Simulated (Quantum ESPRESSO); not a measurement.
# Bands by layer and vacuum level of trilayer T-ZrS2, part 2 of 5

Wanted: the bands by layer, the work function or ionisation potential, and valence spectra of trilayer T-ZrS2.

Quantum ESPRESSO 7.5; DFT, PBEsol, plane waves, ultrasoft GBRV pseudopotentials, scalar-relativistic (the session's first sound run).

So far, gap on the k-mesh (eV): step 2 (relaxing the atoms) 0.895.

### 3. Self-consistent run

The self-consistent run comes first.

scf.in

```
&control
  calculation = 'scf'
  prefix = 'pes'
  outdir = './tmp'
  pseudo_dir = './pp'
  tprnfor = .true.
/
&system
  ibrav = 0
  nat = 9
  ntyp = 2
  ecutwfc = 40.0
  ecutrho = 200.0
  occupations = 'smearing'
  nbnd = 48
  smearing = 'fd'
  degauss = 0.00147
/
&electrons
  conv_thr = 5.4e-08
  mixing_beta = 0.3
  electron_maxstep = 120
  mixing_mode = 'local-TF'
/
ATOMIC_SPECIES
S 32.0600 s_pbesol_v1.4.uspp.F.UPF
Zr 91.2240 zr_pbesol_v1.uspp.F.UPF
CELL_PARAMETERS angstrom
 3.629999010 0.000000000 0.000000000
 -1.814999510 3.143669900 0.000000000
 0.000000000 0.000000000 29.615640980
ATOMIC_POSITIONS crystal
S 0.333333330 0.666666670 0.735893160
Zr 0.000000000 0.000000000 0.687253600
S 0.666666670 0.333333330 0.638602420
S 0.333333330 0.666666670 0.548648160
Zr 0.000000000 0.000000000 0.500000000
S 0.666666670 0.333333330 0.451351840
S 0.333333330 0.666666670 0.361397580
Zr 0.000000000 0.000000000 0.312746400
S 0.666666670 0.333333330 0.264106840
K_POINTS automatic
12 12 1 0 0 0
```

Started as:

```console
$ OMP_NUM_THREADS=1 mpirun -n 4 pw.x -nk 4 -in scf.in > scf.out
```

Log:

```text
[banner, memory and clock lines left out]
Program PWSCF v.7.5 starts

          URL

     Message from routine setup:
     using ibrav=0 with symmetry is DISCOURAGED, use correct ibrav instead

     G-vector sticks info

     bravais-lattice index     =            0
     lattice parameter (alat)  =       6.8597  a.u.
     unit-cell volume          =    2280.6633 (a.u.)^3
     number of atoms/cell      =            9
     number of atomic types    =            2
     number of electrons       =        72.00
     number of Kohn-Sham states=           48
     kinetic-energy cutoff     =      40.0000  Ry
     charge density cutoff     =     200.0000  Ry
     scf convergence threshold =      5.4E-08
     mixing beta               =       0.3000
     number of iterations used =            8  local-TF  mixing
     Exchange-correlation= SLA  PW   PSX  PSC
                           (   1   4  10   8   0   0   0)

     celldm(1)=   6.859704  celldm(2)=   0.000000  celldm(3)=   0.000000
     celldm(4)=   0.000000  celldm(5)=   0.000000  celldm(6)=   0.000000

     crystal axes: (cart. coord. in units of alat)
               a(1) = (   1.000000   0.000000   0.000000 )
               a(2) = (  -0.500000   0.866025   0.000000 )
               a(3) = (   0.000000   0.000000   8.158581 )

     reciprocal axes: (cart. coord. in units 2 pi/alat)
               b(1) = (  1.000000  0.577351 -0.000000 )
               b(2) = (  0.000000  1.154701  0.000000 )
               b(3) = (  0.000000 -0.000000  0.122570 )

     PseudoPot. # 1 for S  read from file:
     ./pp/s_pbesol_v1.4.uspp.F.UPF
     Pseudo is Ultrasoft + core correction, Zval =  6.0
     Generated by new atomic code, or converted to UPF format
     Using radial grid of  907 points,  6 beta functions with:
                l(1) =   0
                l(2) =   0
                l(3) =   1
                l(4) =   1
                l(5) =   2
                l(6) =   2
     Q(r) pseudized with  8 coefficients,  rinner =    1.300   1.300   1.300
                                                       1.300   1.300

     PseudoPot. # 2 for Zr read from file:
     ./pp/zr_pbesol_v1.uspp.F.UPF
     Pseudo is Ultrasoft + core correction, Zval = 12.0
     Generated by new atomic code, or converted to UPF format
     Using radial grid of  887 points,  6 beta functions with:
                l(1) =   0
                l(2) =   0
                l(3) =   1
                l(4) =   1
                l(5) =   2
                l(6) =   2
     Q(r) pseudized with  6 coefficients,  rinner =    1.200   1.200   1.200
                                                       1.200   1.200

     atomic species   valence    mass     pseudopotential
     S                 6.00    32.06000     S ( 1.00)
     Zr               12.00    91.22400     Zr( 1.00)

     12 Sym. Ops., with inversion, found

   Cartesian axes

     site n.     atom                  positions (alat units)
         1        S      tau(   1) = (  -0.0000000   0.5773500   6.0038440  )
         2        Zr     tau(   2) = (   0.0000000   0.0000000   5.6070142  )
         3        S      tau(   3) = (   0.5000000   0.2886750   5.2100896  )
         4        S      tau(   4) = (  -0.0000000   0.5773500   4.4761905  )
         5        Zr     tau(   5) = (   0.0000000   0.0000000   4.0792905  )
         6        S      tau(   6) = (   0.5000000   0.2886750   3.6823905  )
         7        S      tau(   7) = (  -0.0000000   0.5773500   2.9484914  )
         8        Zr     tau(   8) = (   0.0000000   0.0000000   2.5515668  )
         9        S      tau(   9) = (   0.5000000   0.2886750   2.1547370  )

     number of k points=    19  Fermi-Dirac smearing, width (Ry)=  0.0015
                       cart. coord. in units 2pi/alat
        k(    1) = (   0.0000000   0.0000000   0.0000000), wk =   0.0138889
        k(    2) = (   0.0000000   0.0962251   0.0000000), wk =   0.0833333
        k(    3) = (   0.0000000   0.1924502   0.0000000), wk =   0.0833333
        k(    4) = (   0.0000000   0.2886753   0.0000000), wk =   0.0833333
        k(    5) = (   0.0000000   0.3849004   0.0000000), wk =   0.0833333
        k(    6) = (   0.0000000   0.4811254   0.0000000), wk =   0.0833333
        k(    7) = (   0.0000000  -0.5773505   0.0000000), wk =   0.0416667
        k(    8) = (   0.0833333   0.1443376   0.0000000), wk =   0.0833333
        k(    9) = (   0.0833333   0.2405627   0.0000000), wk =   0.1666667
        k(   10) = (   0.0833333   0.3367878   0.0000000), wk =   0.1666667
        k(   11) = (   0.0833333   0.4330129   0.0000000), wk =   0.1666667
        k(   12) = (   0.0833333   0.5292380   0.0000000), wk =   0.1666667
        k(   13) = (   0.1666667   0.2886753   0.0000000), wk =   0.0833333
        k(   14) = (   0.1666667   0.3849004   0.0000000), wk =   0.1666667
        k(   15) = (   0.1666667   0.4811254   0.0000000), wk =   0.1666667
        k(   16) = (   0.1666667   0.5773505   0.0000000), wk =   0.0833333
        k(   17) = (   0.2500000   0.4330129   0.0000000), wk =   0.0833333
        k(   18) = (   0.2500000   0.5292380   0.0000000), wk =   0.1666667
        k(   19) = (   0.3333333   0.5773505   0.0000000), wk =   0.0277778

     Dense  grid:   109115 G-vectors     FFT dimensions: (  32,  32, 256)

     Smooth grid:    77895 G-vectors     FFT dimensions: (  27,  27, 225)

     Initial potential from superposition of free atoms

     starting charge      71.9939, renormalised to      72.0000

     negative rho (up, down):  1.835E-01 0.000E+00
     Starting wfcs are   63 randomized atomic wfcs

     per-process dynamical memory:   119.6 Mb

     Self-consistent Calculation

     iteration #  1     ecut=    40.00 Ry     beta= 0.30
     Davidson diagonalization with overlap
     ethr =  1.00E-02,  avg # of iterations =  2.8

     Threshold (ethr) on eigenvalues was too large:
     Diagonalizing with lowered threshold

     Davidson diagonalization with overlap
     ethr =  6.79E-04,  avg # of iterations =  1.5

     negative rho (up, down):  1.831E-01 0.000E+00

     total energy              =    -442.56889710 Ry
     estimated scf accuracy    <       0.50096518 Ry

     iteration #  2     ecut=    40.00 Ry     beta= 0.30
     Davidson diagonalization with overlap
     ethr =  6.96E-04,  avg # of iterations =  1.0

     negative rho (up, down):  1.846E-01 0.000E+00

     total energy              =    -442.43900106 Ry
     estimated scf accuracy    <       0.28978719 Ry

     iteration #  3     ecut=    40.00 Ry     beta= 0.30
     Davidson diagonalization with overlap
[...]
iteration # 12     ecut=    40.00 Ry     beta= 0.30
     Davidson diagonalization with overlap
     ethr =  1.80E-07,  avg # of iterations =  2.8

     negative rho (up, down):  1.911E-01 0.000E+00

     total energy              =    -442.49519032 Ry
     estimated scf accuracy    <       0.00011894 Ry

     iteration # 13     ecut=    40.00 Ry     beta= 0.30
     Davidson diagonalization with overlap
     ethr =  1.65E-07,  avg # of iterations =  2.1

     negative rho (up, down):  1.917E-01 0.000E+00

     total energy              =    -442.49522060 Ry
     estimated scf accuracy    <       0.00003261 Ry

     iteration # 14     ecut=    40.00 Ry     beta= 0.30
     Davidson diagonalization with overlap
     ethr =  4.53E-08,  avg # of iterations =  1.1

     negative rho (up, down):  1.911E-01 0.000E+00

     total energy              =    -442.49520295 Ry
     estimated scf accuracy    <       0.00001659 Ry

     iteration # 15     ecut=    40.00 Ry     beta= 0.30
     Davidson diagonalization with overlap
     ethr =  2.30E-08,  avg # of iterations =  3.0

     negative rho (up, down):  1.911E-01 0.000E+00

     total energy              =    -442.49520297 Ry
     estimated scf accuracy    <       0.00002091 Ry

     iteration # 16     ecut=    40.00 Ry     beta= 0.30
     Davidson diagonalization with overlap
     ethr =  2.30E-08,  avg # of iterations =  2.1

     negative rho (up, down):  1.912E-01 0.000E+00

     total energy              =    -442.49520764 Ry
     estimated scf accuracy    <       0.00000773 Ry

     iteration # 17     ecut=    40.00 Ry     beta= 0.30
     Davidson diagonalization with overlap
     ethr =  1.07E-08,  avg # of iterations =  2.0

     negative rho (up, down):  1.908E-01 0.000E+00

     total energy              =    -442.49520073 Ry
     estimated scf accuracy    <       0.00000598 Ry

     iteration # 18     ecut=    40.00 Ry     beta= 0.30
     Davidson diagonalization with overlap
     ethr =  8.31E-09,  avg # of iterations =  1.5

     negative rho (up, down):  1.906E-01 0.000E+00

     total energy              =    -442.49519999 Ry
     estimated scf accuracy    <       0.00000239 Ry

     iteration # 19     ecut=    40.00 Ry     beta= 0.30
     Davidson diagonalization with overlap
     ethr =  3.32E-09,  avg # of iterations =  2.0

     negative rho (up, down):  1.906E-01 0.000E+00

     total energy              =    -442.49520021 Ry
     estimated scf accuracy    <       0.00000026 Ry

     iteration # 20     ecut=    40.00 Ry     beta= 0.30
     Davidson diagonalization with overlap
     ethr =  3.63E-10,  avg # of iterations =  4.4

     negative rho (up, down):  1.906E-01 0.000E+00

     total energy              =    -442.49520029 Ry
     estimated scf accuracy    <       0.00000006 Ry

     iteration # 21     ecut=    40.00 Ry     beta= 0.30
     Davidson diagonalization with overlap
     ethr =  7.89E-11,  avg # of iterations =  2.2

     negative rho (up, down):  1.906E-01 0.000E+00

     End of self-consistent calculation

          k = 0.0000 0.0000 0.0000 (  9593 PWs)   bands (ev):

   -47.0094 -47.0094 -47.0033 -25.1343 -25.1342 -25.1306 -24.9619 -24.9619
   -24.9619 -24.9619 -24.9579 -24.9579 -11.1316 -10.9493 -10.7610  -9.9344
    -9.6485  -9.4345  -2.8651  -2.3569  -1.7351  -1.1189  -1.1189  -1.0757
    -1.0757  -1.0554  -1.0554   0.0561   0.9010   1.5051   1.5051   1.6261
     1.6261   1.7051   1.7051   1.7410   3.2588   3.2588   3.2906   3.2906
     3.3126   3.3126   4.1658   4.3316   4.4451   6.6995   6.7002   6.9675

          k = 0.0000 0.0962 0.0000 (  9644 PWs)   bands (ev):

   -47.0078 -47.0078 -47.0018 -25.1298 -25.1297 -25.1260 -24.9829 -24.9829
   -24.9789 -24.9664 -24.9664 -24.9623 -11.0545 -10.8747 -10.6862  -9.9337
    -9.6589  -9.4567  -2.7733  -2.3014  -1.6997  -1.3142  -1.1846  -1.1487
    -1.0795  -1.0307  -1.0048   0.3675   0.8936   1.0809   1.1507   1.2662
     1.2759   1.4093   1.5038   1.7787   3.3198   3.3644   3.3981   3.5189
     3.5554   3.5797   4.2467   4.4421   4.6109   6.3872   6.5831   6.6330

          k = 0.0000 0.1925 0.0000 (  9702 PWs)   bands (ev):

   -47.0037 -47.0037 -46.9977 -25.1174 -25.1174 -25.1137 -25.0395 -25.0395
   -25.0356 -24.9785 -24.9785 -24.9744 -10.8391 -10.6687 -10.4799  -9.9284
    -9.6855  -9.5154  -2.5294  -2.2086  -1.6780  -1.6169  -1.2705  -1.1922
    -0.9854  -0.9212  -0.8797   0.0157   0.1510   0.2286   0.8798   0.8878
[...]
k = 0.0000 0.2887 0.0000 (  9738 PWs)   bands (ev):

[...]
k = 0.0000 0.3849 0.0000 (  9776 PWs)   bands (ev):

[...]
k = 0.0000 0.4811 0.0000 (  9756 PWs)   bands (ev):

[...]
k = 0.0000-0.5774 0.0000 (  9762 PWs)   bands (ev):

[...]
k = 0.0833 0.1443 0.0000 (  9665 PWs)   bands (ev):

[...]
k = 0.0833 0.2406 0.0000 (  9720 PWs)   bands (ev):

[...]
k = 0.0833 0.3368 0.0000 (  9739 PWs)   bands (ev):

[...]
k = 0.0833 0.4330 0.0000 (  9767 PWs)   bands (ev):

[...]
k = 0.0833 0.5292 0.0000 (  9764 PWs)   bands (ev):

[...]
k = 0.1667 0.2887 0.0000 (  9741 PWs)   bands (ev):

[...]
k = 0.1667 0.3849 0.0000 (  9759 PWs)   bands (ev):

[...]
k = 0.1667 0.4811 0.0000 (  9765 PWs)   bands (ev):

[...]
k = 0.1667 0.5774 0.0000 (  9761 PWs)   bands (ev):

[...]
k = 0.2500 0.4330 0.0000 (  9771 PWs)   bands (ev):

[...]
k = 0.2500 0.5292 0.0000 (  9751 PWs)   bands (ev):

[...]
-0.0836   0.2671   0.2845   0.3726   3.8187   3.8766   3.9130   4.5870
     4.7272   4.8967   5.0421   5.0779   5.0998   6.6847   6.7862   6.9634

          k = 0.3333 0.5774 0.0000 (  9735 PWs)   bands (ev):

   -46.9838 -46.9838 -46.9778 -25.1702 -25.1702 -25.1699 -25.1699 -25.1665
   -25.1665 -25.0572 -25.0572 -25.0533  -9.7048  -9.7048  -9.7005  -9.7005
    -9.6164  -9.6164  -1.9853  -1.9853  -1.8873  -1.8873  -1.8816  -1.6866
    -1.6866  -1.6439  -1.3829  -0.3509  -0.3509  -0.3374  -0.2004  -0.2004
    -0.0496  -0.0496   0.0435   0.3413   3.9742   4.0456   4.1039   4.6724
     4.6724   4.8365   4.8365   4.9952   4.9952   6.9112   6.9112   7.1755

     the Fermi energy is     2.2210 ev

!    total energy              =    -442.49520034 Ry
     estimated scf accuracy    <       0.00000003 Ry
     smearing contrib. (-TS)   =      -0.00000000 Ry
     internal energy E=F+TS    =    -442.49520034 Ry

     The total energy is F=E-TS. E is the sum of the following terms:
     one-electron contribution =   -3190.67883544 Ry
     hartree contribution      =    1606.04263106 Ry
     xc contribution           =    -103.27280134 Ry
     ewald contribution        =    1245.41380538 Ry

     convergence has been achieved in  21 iterations

     negative rho (up, down):  1.906E-01 0.000E+00

     Forces acting on atoms (cartesian axes, Ry/au):

     atom    1 type  1   force =     0.00000000    0.00000000    0.00375123
     atom    2 type  2   force =     0.00000000    0.00000000    0.00312324
     atom    3 type  1   force =     0.00000000    0.00000000   -0.00028161
     atom    4 type  1   force =     0.00000000   -0.00000000    0.00037545
     atom    5 type  2   force =    -0.00000000    0.00000000    0.00000000
     atom    6 type  1   force =     0.00000000    0.00000000   -0.00037545
     atom    7 type  1   force =     0.00000000    0.00000000    0.00028161
     atom    8 type  2   force =     0.00000000   -0.00000000   -0.00312324
     atom    9 type  1   force =     0.00000000   -0.00000000   -0.00375123

     Total force =     0.006935     Total SCF correction =     0.000196

     XML data file, charge density, pseudopotentials, collected wavefunctions

                                        0.00s GPU  (     410 calls)
```

Wall time 90 s (4 MPI ranks of Intel Xeon Platinum 8488C (Sapphire Rapids), shared host); 6 min of CPU time.

This step gave:

| Item | Value |
| --- | --- |
| free energy | -6020.4539 eV |
| Fermi energy | 2.221 eV |
| gap on the k-mesh | 0.8636 eV |

### 4. Planar potential and vacuum level

pp.x writes the bare plus Hartree potential and average.x takes its planar mean, whose flat part in the vacuum is the vacuum level.

pp.in

```
&inputpp
  prefix = 'pes'
  outdir = './tmp'
  filplot = 'v.dat'
  plot_num = 11
/
```

average.in

```
1
v.dat
1.0
400
3
3.779
```

Started as:

```console
$ OMP_NUM_THREADS=1 pp.x -in pp.in > pp.out
$ OMP_NUM_THREADS=1 average.x < average.in > average.out
```

Log:

```text
[banner, memory and clock lines left out]
Program POST-PROC v.7.5 starts

          URL

     ./tmp/pes.save/

     IMPORTANT: XC functional enforced from input :
     Exchange-correlation= PBESOL
                           (   1   4  10   8   0   0   0)
     Any further DFT definition will be discarded
     Please, verify this is what you really want

     G-vector sticks info

     negative rho (up, down):  1.906E-01 0.000E+00

     Calling punch_plot, plot_num =  11
     Writing data to file  v.dat
     Message from routine chdens:
     namelist plot not found or invalid, exiting
```

Run time: 3.5 s. Hardware: 1 MPI rank.

This step gave:

```yaml
ionisation_potential_upper_face: 6.276 eV
upper_vacuum_level_less_the_lowest_empty_level_kohn_sham_affinity: 5.413 eV
ionisation_potential_lower_face: 6.276 eV
```

The planar mean, electrostatic potential oscillates, so the rows of the table below give means over windows of 1 Å about each position, cut where the curve ends. Its maxima inside the range that stand out by 2 % of the span (Å: eV): 8.4: -5.91, 10.1: -5.98, 12.1: 5.11, 14.0: -5.96, 15.6: -5.96, 17.5: 5.11, 19.5: -5.98, 21.2: -5.91. Its minima: 7.9: -9.45, 9.3: -20.4, 10.7: -9.52, 13.4: -9.51, 14.8: -20.4, 16.2: -9.51, 19.0: -9.52, 20.4: -20.4, 21.7: -9.45.

From the valence-band maximum. Planar mean, electrostatic potential against z; means over each step:

```
z (Å)  planar mean, electrostatic potential (eV)
    0                                       6.28
    1                                       6.28
    2                                       6.28
    3                                       6.28
    4                                       6.28
    5                                       6.27
    6                                       6.10
    7                                       2.15
    8                                      -7.75
    9                                      -15.0
   10                                      -9.26
   11                                      -4.76
   12                                       4.52
   13                                      -3.89
   14                                      -8.73
   15                                      -15.7
   16                                      -7.84
   17                                       1.18
   18                                       2.83
   19                                      -7.66
   20                                      -13.9
   21                                      -10.1
   22                                      -5.70
   23                                       4.98
   24                                       6.22
   25                                       6.27
   26                                       6.28
   27                                       6.28
   28                                       6.28
   29                                       6.28
```

[end of part 2 of 5]

[Logs are printed without paths, hosts, clocks, repeated set-up lines and the standing remarks that a program may print on its own settings, such as how far it seeks lower states.]

[Hosts, paths, dates, database ids (printed as entryN), source tags and the programs' standing remarks are cut or masked in the printed files.]

[Maps of the electrostatic potential energy from the unnamed code leave out the sawtooth potential of an applied field or a dipole correction, so their vacuum need not be flat; work functions include it.]
